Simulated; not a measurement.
# ThTi2O6 (C2/m) (72 atoms): geometry optimisation

Wanted: the relaxed structure of ThTi2O6 (C2/m) (72 atoms) and its electronic structure.

Calculated with an electronic-structure code; Kohn-Sham DFT, PBE, norm-conserving pseudopotentials, plane waves.

## Step 1: The structure

The cell holds 72 atoms: 8 Th, 16 Ti and 48 O. Its edges and angles: a = 9.822 Å, b = 7.648 Å, c = 14.072 Å, α = 90.0°, β = 118.8°, γ = 90.0°. It derives from ThTi2O6 (C2/m), repeated 1×2×2. ThTi2O6, space group C2/m, structure from the Crystallography Open Database, 1 x 2 x 2 conventional cells; every coordinate displaced by a Gaussian of 0.01 Å.

What the set-up can't give: Only the Γ point is sampled, in a cell whose shortest periodic width is 8 Å. Spin–orbit coupling is left out, which matters for the levels of the heavy elements.

## Step 2: Single point at the start

The forces at the start show how far the geometry lies from a minimum of this functional.

input.yaml

```yaml
crystal:
  lattice:
    - [9.822, 0.0, 0.0]
    - [0.0, 7.648, 0.0]
    - [-6.78784, 0.0, 12.32665]
  atoms:
    - { symbol: Th, position: [0.00075, 0.0024, 0.00114] }
    - { symbol: Th, position: [0.5009, 0.24897, 0.00014] }
    - { symbol: Ti, position: [0.82186, 0.00023, 0.19713] }
    - { symbol: Ti, position: [0.17916, 0.00089, 0.30269] }
    - { symbol: Ti, position: [0.32155, 0.25007, 0.19674] }
    - { symbol: Ti, position: [0.67977, 0.25067, 0.30341] }
    - { symbol: O, position: [0.79654, 0.24874, 0.20566] }
    - { symbol: O, position: [0.20117, 0.24998, 0.29446] }
    - { symbol: O, position: [0.29731, 0.00129, 0.20648] }
    - { symbol: O, position: [0.70137, 0.00022, 0.29442] }
    - { symbol: O, position: [0.97457, 0.99845, 0.15734] }
    - { symbol: O, position: [0.02558, 0.99905, 0.34436] }
    - { symbol: O, position: [0.475, 0.25076, 0.15758] }
    - { symbol: O, position: [0.52568, 0.25019, 0.3431] }
    - { symbol: O, position: [0.6604, 0.99944, 0.05901] }
    - { symbol: O, position: [0.33948, 0.00038, 0.44146] }
    - { symbol: O, position: [0.16028, 0.24971, 0.05954] }
    - { symbol: O, position: [0.83893, 0.24905, 0.44157] }
    - { symbol: Th, position: [1.0e-05, 0.00038, 0.50022] }
    - { symbol: Th, position: [0.50252, 0.2508, 0.49983] }
    - { symbol: Ti, position: [0.82152, 0.99935, 0.69676] }
    - { symbol: Ti, position: [0.17841, 0.00052, 0.80134] }
    - { symbol: Ti, position: [0.32132, 0.24865, 0.69658] }
    - { symbol: Ti, position: [0.67596, 0.24923, 0.80204] }
    - { symbol: O, position: [0.79781, 0.24657, 0.70602] }
    - { symbol: O, position: [0.2013, 0.24925, 0.7941] }
    - { symbol: O, position: [0.29735, 9.0e-05, 0.70511] }
    - { symbol: O, position: [0.70036, 0.99912, 0.79374] }
    - { symbol: O, position: [0.976, 0.00254, 0.65729] }
    - { symbol: O, position: [0.02646, 0.00111, 0.84264] }
    - { symbol: O, position: [0.47308, 0.25155, 0.65685] }
    - { symbol: O, position: [0.52615, 0.24841, 0.84386] }
    - { symbol: O, position: [0.6601, 0.99808, 0.55842] }
    - { symbol: O, position: [0.33945, 0.00066, 0.94102] }
    - { symbol: O, position: [0.15943, 0.24963, 0.55855] }
    - { symbol: O, position: [0.84134, 0.24866, 0.94117] }
    - { symbol: Th, position: [0.00201, 0.50109, 0.00025] }
    - { symbol: Th, position: [0.49916, 0.75221, 0.99952] }
    - { symbol: Ti, position: [0.82072, 0.49921, 0.19744] }
    - { symbol: Ti, position: [0.17731, 0.49922, 0.30302] }
    - { symbol: Ti, position: [0.32177, 0.75028, 0.19737] }
    - { symbol: Ti, position: [0.6792, 0.75101, 0.30345] }
    - { symbol: O, position: [0.79747, 0.74944, 0.20571] }
    - { symbol: O, position: [0.20316, 0.74967, 0.29483] }
    - { symbol: O, position: [0.29675, 0.499, 0.20596] }
    - { symbol: O, position: [0.70168, 0.5018, 0.29426] }
    - { symbol: O, position: [0.97168, 0.49878, 0.15657] }
    - { symbol: O, position: [0.02488, 0.50132, 0.34271] }
    - { symbol: O, position: [0.47394, 0.74901, 0.15687] }
    - { symbol: O, position: [0.52691, 0.74858, 0.34394] }
    - { symbol: O, position: [0.65984, 0.49883, 0.05823] }
    - { symbol: O, position: [0.33923, 0.50021, 0.4399] }
    - { symbol: O, position: [0.15971, 0.74855, 0.05776] }
    - { symbol: O, position: [0.83948, 0.75365, 0.4416] }
    - { symbol: Th, position: [0.99958, 0.50147, 0.49906] }
    - { symbol: Th, position: [0.50071, 0.74891, 0.49987] }
    - { symbol: Ti, position: [0.82108, 0.49667, 0.69774] }
    - { symbol: Ti, position: [0.17698, 0.49831, 0.80273] }
    - { symbol: Ti, position: [0.32137, 0.75167, 0.69762] }
    - { symbol: Ti, position: [0.67821, 0.75021, 0.80226] }
    - { symbol: O, position: [0.79866, 0.74904, 0.7054] }
    - { symbol: O, position: [0.20109, 0.74799, 0.79415] }
    - { symbol: O, position: [0.29844, 0.50045, 0.7064] }
    - { symbol: O, position: [0.69897, 0.49966, 0.79301] }
    - { symbol: O, position: [0.97657, 0.50084, 0.65916] }
    - { symbol: O, position: [0.02765, 0.50158, 0.8438] }
    - { symbol: O, position: [0.47389, 0.75111, 0.65784] }
    - { symbol: O, position: [0.52599, 0.75227, 0.84293] }
    - { symbol: O, position: [0.66089, 0.4982, 0.5586] }
    - { symbol: O, position: [0.33839, 0.5009, 0.94165] }
    - { symbol: O, position: [0.1604, 0.75013, 0.5585] }
    - { symbol: O, position: [0.83875, 0.75167, 0.94062] }
kpoints:
  mp_grid: { grid: [1, 1, 1] }
hamiltonian:
  xc: pbe
  pseudopotentials: { kind: nc, accuracy: standard }
scf:
  occupations: { method: fixed }
output:
  forces: true
```

On the command line:

```
$ dft run input.yaml --threads 8 --pin off --max-ram 15872MiB --backend cpu --events-out ev --progress --plain --runs-dir out
```

Numbers of over 12 decimals in the logs are rounded to 6 here.

Output:

```text
Engine: dft, x86_64-unknown-linux-gnu
Pseudopotentials: kind: nc
Pseudopotential: Th, nc, valence charge 22, recommended cutoff 950 eV (normal), Th.nc.paw
Pseudopotential: Ti, nc, valence charge 12, recommended cutoff 1142.878222 eV (normal), Ti.nc.paw (PseudoDojo's, or run here from an input of PseudoDojo's; its table is named by hamiltonian.pseudopotentials.accuracy)
Pseudopotential: O, nc, valence charge 6, recommended cutoff 1142.878222 eV (normal), O.nc.paw (PseudoDojo's, or run here from an input of PseudoDojo's; its table is named by hamiltonian.pseudopotentials.accuracy)
Functional definition: PBE
  parameter kappa = 0.804
  parameter beta = 0.066725
  exchange = pbe_x(kappa = kappa, mu = beta*pi^2/3)
  correlation = pbe_c(beta = beta)
Crystal: 72 atoms, lattice volume = 925.961 Å³
Basis set: ecut = 1142.878222 eV, 81139 PW (Γ), exchange–correlation on 240×180×320 points (8 copies of the dense FFT grid, shifted against one another)
Bands: 400, of which v1, the nominal top of the filled ones, is band 328 counted from 1 (327 counted from 0)
Symmetry: 1 space group operations
Space group: P1 (ITA 1), of the structure as read, at distance tolerance 9.7e-5 Å
k-points: 1
Non-local potential: Th, projectors of the file, l = 0: 2, l = 1: 2, l = 2: 2, l = 3: 2
Non-local potential: Ti, projectors of the file, l = 0: 2, l = 1: 2, l = 2: 2
Non-local potential: O, projectors of the file, l = 0: 2, l = 1: 2, l = 2: 1
Initial density: superposition of atomic densities (chi_scale 0.1, normalization cell, long waves kept (reshape's long-wave potential 0.11 eV rms))
Initial wavefunctions: pseudopotential atomic-orbital guess
Functional: x = pbe(κ = 0.804, μ = 0.219515), c = pbe(β = 0.066725)
SCF iter   1: F=—  HF=-85372.170439 eV  |F-HF|=—  |Δ(HF+E_count)|=         —  Δρ=9.95e-2  dr2=1.83e2  ethr=3.10e-3  ⟨swp⟩=5.0  Hψ=1300  notcnv=0  defer=56
preconditioner: auto → Resta (q_TF=auto, 2.576 Å⁻¹)  ε∞=8.3  [insulator: Δε(μ)=1.189 eV  Ē_g=9.362 eV  n_scr=262 (ndim 8)  ℏωp=25.4 eV  f_vac=0.001  ε∞_Penn≈8.3]
SCF iter   2: F=—  HF=-85342.539933 eV  |F-HF|=—  |Δ(HF+E_count)|=    2.96e1  Δρ=3.99e-2  dr2=1.74e1  ethr=3.10e-3  ⟨swp⟩=6.0  Hψ=950  notcnv=0  defer=67
SCF iter   3: F=—  HF=-85339.031738 eV  |F-HF|=—  |Δ(HF+E_count)|=    3.51e0  Δρ=2.32e-2  dr2=5.51e0  ethr=2.66e-3  ⟨swp⟩=2.0  Hψ=540  notcnv=0  defer=67
SCF iter   4: F=—  HF=-85338.265512 eV  |F-HF|=—  |Δ(HF+E_count)|=   7.66e-1  Δρ=1.02e-2  dr2=1.61e0  ethr=8.41e-4  ⟨swp⟩=3.0  Hψ=573  notcnv=0  defer=70
SCF iter   5: F=—  HF=-85338.130080 eV  |F-HF|=—  |Δ(HF+E_count)|=   1.35e-1  Δρ=3.85e-3  dr2=1.60e-1  ethr=2.46e-4  ⟨swp⟩=2.0  Hψ=556  notcnv=0  defer=70
SCF iter   6: F=—  HF=-85338.221163 eV  |F-HF|=—  |Δ(HF+E_count)|=   9.11e-2  Δρ=2.45e-3  dr2=5.22e-2  ethr=2.43e-5  ⟨swp⟩=5.0  Hψ=550  notcnv=0  defer=70
SCF iter   7: F=—  HF=-85338.233714 eV  |F-HF|=—  |Δ(HF+E_count)|=   1.26e-2  Δρ=8.14e-4  dr2=7.59e-3  ethr=7.96e-6  ⟨swp⟩=2.0  Hψ=646  notcnv=0  defer=70
SCF iter   8: F=—  HF=-85338.238222 eV  |F-HF|=—  |Δ(HF+E_count)|=   4.51e-3  Δρ=2.40e-4  dr2=5.58e-4  ethr=1.16e-6  ⟨swp⟩=2.0  Hψ=668  notcnv=0  defer=70
SCF iter   9: F=—  HF=-85338.238598 eV  |F-HF|=—  |Δ(HF+E_count)|=   3.76e-4  Δρ=1.49e-4  dr2=1.67e-4  ethr=8.51e-8  ⟨swp⟩=4.0  Hψ=833  notcnv=0  defer=70
SCF iter  10: F=—  HF=-85338.238624 eV  |F-HF|=—  |Δ(HF+E_count)|=   2.58e-5  Δρ=5.56e-5  dr2=2.60e-5  ethr=2.54e-8  ⟨swp⟩=3.0  Hψ=555  notcnv=0  defer=70
SCF iter  11: F=—  HF=-85338.242432 eV  |F-HF|=—  |Δ(HF+E_count)|=   3.81e-3  Δρ=1.44e-5  dr2=2.27e-6  ethr=3.96e-9  ⟨swp⟩=2.0  Hψ=685  notcnv=0  defer=70
SCF iter  12: F=—  HF=-85338.242433 eV  |F-HF|=—  |Δ(HF+E_count)|=   1.24e-6  Δρ=1.22e-5  dr2=1.16e-6  ethr=3.47e-10  ⟨swp⟩=4.0  Hψ=766  notcnv=0  defer=70
SCF iter  13: F=—  HF=-85338.242433 eV  |F-HF|=—  |Δ(HF+E_count)|=   4.34e-8  Δρ=3.17e-6  dr2=1.07e-7  ethr=1.52e-11  ⟨swp⟩=6.0  Hψ=2145  notcnv=0
SCF iter  14: F=-85338.242433 eV  HF=-85338.242433 eV  |F-HF|=6.98e-9  |Δ(HF+E_count)|=   4.73e-8  Δρ=1.49e-6  dr2=2.47e-8  ethr=1.52e-11  ⟨swp⟩=6.0  Hψ=1477  notcnv=0
SCF 1 converged in 14 iterations: F = -85338.242433 eV  dr2 = 2.47e-8
SCF converged after 14 iterations
Free energy (F): -85338.242433 eV
Harris-Foulkes:  -85338.242433 eV  (|F-HF|=6.98e-9)
Internal energy: -85338.242433 eV  (E = F + TS)
E sigma→0 (E₀):  -85338.242433 eV
Fermi energy:    9.385002 eV
--- Per-component energies (eV) ---
  E_band       = -8652.580617
  E_kinetic    = 37881.219493
  E_local      = -69100.117248  (includes V_loc(G=0)·N_el)
  E_nonlocal   = -6027.179821
  E_hartree    = 21533.135869
  E_xc         = -13210.388915
  E_vxc        = -14472.775992  (∫ρ·V_xc dr)
  E_ewald      = -56414.911813
  E_smearing   = -0.000000  (= −TS)
  E_closure    = 0.000000  (closes the sum)
  Σ components = -85338.242433   (vs F -85338.242433, Δ=0.00e0)
--- Forces (eV/Å), atoms counted from 1 ---
  atom   1  Th     0.02942570    -0.32907041    -0.32361434
  atom   2  Th    -0.19336741     0.35600906     0.01589701
  atom   3  Ti     1.34270406    -0.21030893     0.76962781
  atom   4  Ti    -1.66923221    -0.13838762    -0.23654586
  atom   5  Ti     1.53452473     0.14730393     0.79624033
  atom   6  Ti    -1.59432026    -0.08797210    -0.68973409
  atom   7  O     -1.69192346     0.09451943     0.42158904
  atom   8  O      1.73315824    -0.00382012    -0.40752606
  atom   9  O     -1.64088450    -0.28486295     0.27502427
  atom  10  O      1.74602780     0.07063708    -0.44848602
  atom  11  O      0.99911390     0.05498803    -0.97190222
  atom  12  O     -0.75034158     0.03901467     0.72354698
  atom  13  O      0.95365688    -0.02519121    -1.06824356
  atom  14  O     -0.96437911     0.01283919     1.06289104
[...]
atom  71  O     -0.87248115    -0.07215287    -1.12392572
  atom  72  O      0.95950485    -0.11947998     1.21142384
  max |Σ_I F_I| component: 3.00e-5 eV/Å
```

Run time: 30 s. Hardware: 8 threads of AMD EPYC 7B13 (Zen 3), shared host; peak memory 4.2 GiB.

The column dr2 measures how far the density is from self-consistency, as an energy; F and HF (Harris–Foulkes) agree once it is small.

The run gave:

```
free energy            : -85338.2424 eV
free energy per atom   : -1185.2534 eV/atom
SCF cycles             : 14
r.m.s. force component : 0.8605 eV/Å
longest force          : 2.009 eV/Å
Fermi energy           : 9.385 eV
```

The r.m.s. force component of 0.86 eV/Å sets the starting point.

Neighbours are counted within 2.64 Å (O-Ti), 3.18 Å (O-Th).

Length of the force by element and coordination:

| element | coordination | atoms | mean length of the force (eV/Å) | spread | least | most |
| --- | --- | --- | --- | --- | --- | --- |
| O | all | 48 | 1.57 | 0.238 | 1.04 | 2.01 |
| O | 3 | 32 | 1.45 | 0.196 | 1.04 | 2.01 |
| O | 4 | 16 | 1.81 | 0.0817 | 1.69 | 1.97 |
| Th | all | 8 | 0.335 | 0.109 | 0.130 | 0.479 |
| Ti | all | 16 | 1.52 | 0.230 | 0.910 | 1.78 |

## Step 3: Relaxation

The atoms are relaxed in the fixed cell, aiming at the force tolerance of the input.

Edit input.yaml of step 2 so:

```diff
@@ -16 +16,4 @@
   forces: true
+relax:
+  f_tol: 0.03
+  max_steps: 60
```

Output:

```text
[...]
Crystal: 72 atoms, lattice volume = 925.961 Å³
Basis set: ecut = 1142.878222 eV, 81139 PW (Γ), exchange–correlation on 240×180×320 points (8 copies of the dense FFT grid, shifted against one another)
Bands: 400, of which v1, the nominal top of the filled ones, is band 328 counted from 1 (327 counted from 0)
Symmetry: 1 space group operations
[...]
k-points: 1
[...]
SCF iter   1: F=—  HF=-85372.170439 eV  |F-HF|=—  |Δ(HF+E_count)|=         —  Δρ=9.95e-2  dr2=1.83e2  ethr=3.10e-3  ⟨swp⟩=5.0  Hψ=1300  notcnv=0  defer=56
[...]
SCF iter  11: F=-85338.242433 eV  HF=-85338.242432 eV  |F-HF|=2.53e-7  |Δ(HF+E_count)|=   3.15e-6  Δρ=1.36e-5  dr2=1.96e-6  ethr=3.43e-9  ⟨swp⟩=7.0  Hψ=1636  notcnv=0
SCF 1 converged in 11 iterations: F = -85338.242433 eV  dr2 = 1.96e-6
relax step   1: F+E_penalty+E_count = -85338.24243263 eV  Δ(F+E_penalty+E_count) = +0.000e0 eV  max|allowed force component| = 1.925e0 eV/Å  Δτ_max = 0.0000 Å  (11 SCF iters, dr2 threshold 2.25e-5 eV, accepted)
[...]
relax step   2: F+E_penalty+E_count = -85341.43492178 eV  Δ(F+E_penalty+E_count) = -3.192e0 eV  max|allowed force component| = 7.981e-1 eV/Å  Δτ_max = 0.1415 Å  (7 SCF iters, dr2 threshold 1.00e-4 eV, accepted)
[...]
relax step   3: F+E_penalty+E_count = -85341.70243163 eV  Δ(F+E_penalty+E_count) = -2.675e-1 eV  max|allowed force component| = 7.237e-1 eV/Å  Δτ_max = 0.2000 Å  (8 SCF iters, dr2 threshold 3.98e-5 eV, accepted)
relax step   4: F+E_penalty+E_count = -85341.96618086 eV  Δ(F+E_penalty+E_count) = -2.637e-1 eV  max|allowed force component| = 5.273e-1 eV/Å  Δτ_max = 0.1750 Å  (7 SCF iters, dr2 threshold 9.00e-5 eV, accepted)
relax step   5: F+E_penalty+E_count = -85342.06712984 eV  Δ(F+E_penalty+E_count) = -1.009e-1 eV  max|allowed force component| = 5.157e-2 eV/Å  Δτ_max = 0.0431 Å  (6 SCF iters, dr2 threshold 1.00e-4 eV, accepted)
relax step   6: F+E_penalty+E_count = -85342.06715457 eV  Δ(F+E_penalty+E_count) = -2.472e-5 eV  max|allowed force component| = 5.151e-2 eV/Å  Δτ_max = 0.0000 Å  (6 SCF iters, accepted)
[...]
relax step   7: F+E_penalty+E_count = -85342.06842344 eV  Δ(F+E_penalty+E_count) = -1.269e-3 eV  max|allowed force component| = 4.776e-3 eV/Å  Δτ_max = 0.0110 Å  (7 SCF iters, accepted)
SCF converged after 7 iterations
Free energy (F): -85342.068423 eV
[...]
Internal energy: -85342.068423 eV  (E = F + TS)
E sigma→0 (E₀):  -85342.068423 eV
Fermi energy:    9.297909 eV
[...]
--- Forces (eV/Å), atoms counted from 1 ---
  atom   1  Th     0.00069575     0.00030852     0.00109176
  atom   2  Th    -0.00025016    -0.00042222     0.00185257
  atom   3  Ti    -0.00241108     0.00086661    -0.00177015
  atom   4  Ti     0.00204388    -0.00199478    -0.00195899
  atom   5  Ti    -0.00072813     0.00089923    -0.00222260
  atom   6  Ti     0.00334394    -0.00026834    -0.00094403
  atom   7  O      0.00071513     0.00046457    -0.00045254
  atom   8  O     -0.00032530     0.00042556     0.00227455
  atom   9  O      0.00033750     0.00002433    -0.00118133
  atom  10  O     -0.00023576     0.00074314     0.00137210
  atom  11  O      0.00073154    -0.00040836    -0.00020593
  atom  12  O     -0.00135486     0.00006986     0.00074191
  atom  13  O      0.00009596    -0.00028341     0.00074245
  atom  14  O     -0.00162097    -0.00071064     0.00056086
[...]
atom  71  O     -0.00097680    -0.00037924     0.00004135
  atom  72  O     -0.00146912     0.00003867    -0.00183962
  max |Σ_I F_I| component: 6.72e-5 eV/Å
--- Relaxed structure (7 steps of the walk, 7 accepted, 0 SCFs on fresh bases) ---
  F+E_penalty+E_count = -85342.06842344 eV   max|allowed force component| = 4.776e-3 eV/Å
  atoms:
    - { symbol: Th, position: [-0.000253307, -2.4524161207296597e-5, -3.0622525165020784e-5] }
    - { symbol: Th, position: [0.499913, 0.249966, 4.3604912093093535e-5] }
    - { symbol: Ti, position: [0.823030, -7.679401396617991e-5, 0.195263] }
    - { symbol: Ti, position: [0.176731, 2.1645227719336857e-5, 0.304817] }
[...]
- { symbol: O, position: [0.843506, 0.749861, 0.946771] }
```

The job ended after 2 min (8 threads; peak memory 4.3 GiB).

Relaxation path:

```
step  energy less that of the first step (eV)  largest force component (eV/Å)
   1                                   0.0000                          1.9253
   2                                  -3.1925                          0.7981
   3                                  -3.4600                          0.7237
   4                                  -3.7237                          0.5273
   5                                  -3.8247                          0.0516
   6                                  -3.8247                          0.0515
   7                                  -3.8260                          0.0048
```

The atoms that moved most (Å):

| atom | dx | dy | dz | length |
| --- | --- | --- | --- | --- |
| O64 | 0.194 | 0.002 | 0.079 | 0.210 |
| O28 | 0.186 | 0.007 | 0.072 | 0.199 |
| O61 | -0.185 | 0.007 | -0.060 | 0.195 |
| O62 | 0.181 | 0.015 | 0.067 | 0.194 |
| O8 | 0.182 | 0.000 | 0.062 | 0.193 |
| O10 | 0.180 | -0.002 | 0.063 | 0.191 |
| O26 | 0.179 | 0.006 | 0.067 | 0.191 |
| O63 | -0.176 | -0.004 | -0.073 | 0.191 |

The relaxation changed the energy by -53.1 meV/atom, and atoms moved by 0.099 Å r.m.s., 0.21 Å at most.

(Part 1 of 2 ends here.)

[Logs are printed without paths, hosts, clocks, repeated set-up lines and the standing remarks that a program may print on its own settings, such as how far it seeks lower states.]

[Hosts, paths, dates, database ids (printed as entryN), source tags and the programs' standing remarks are cut or masked in the printed files.]
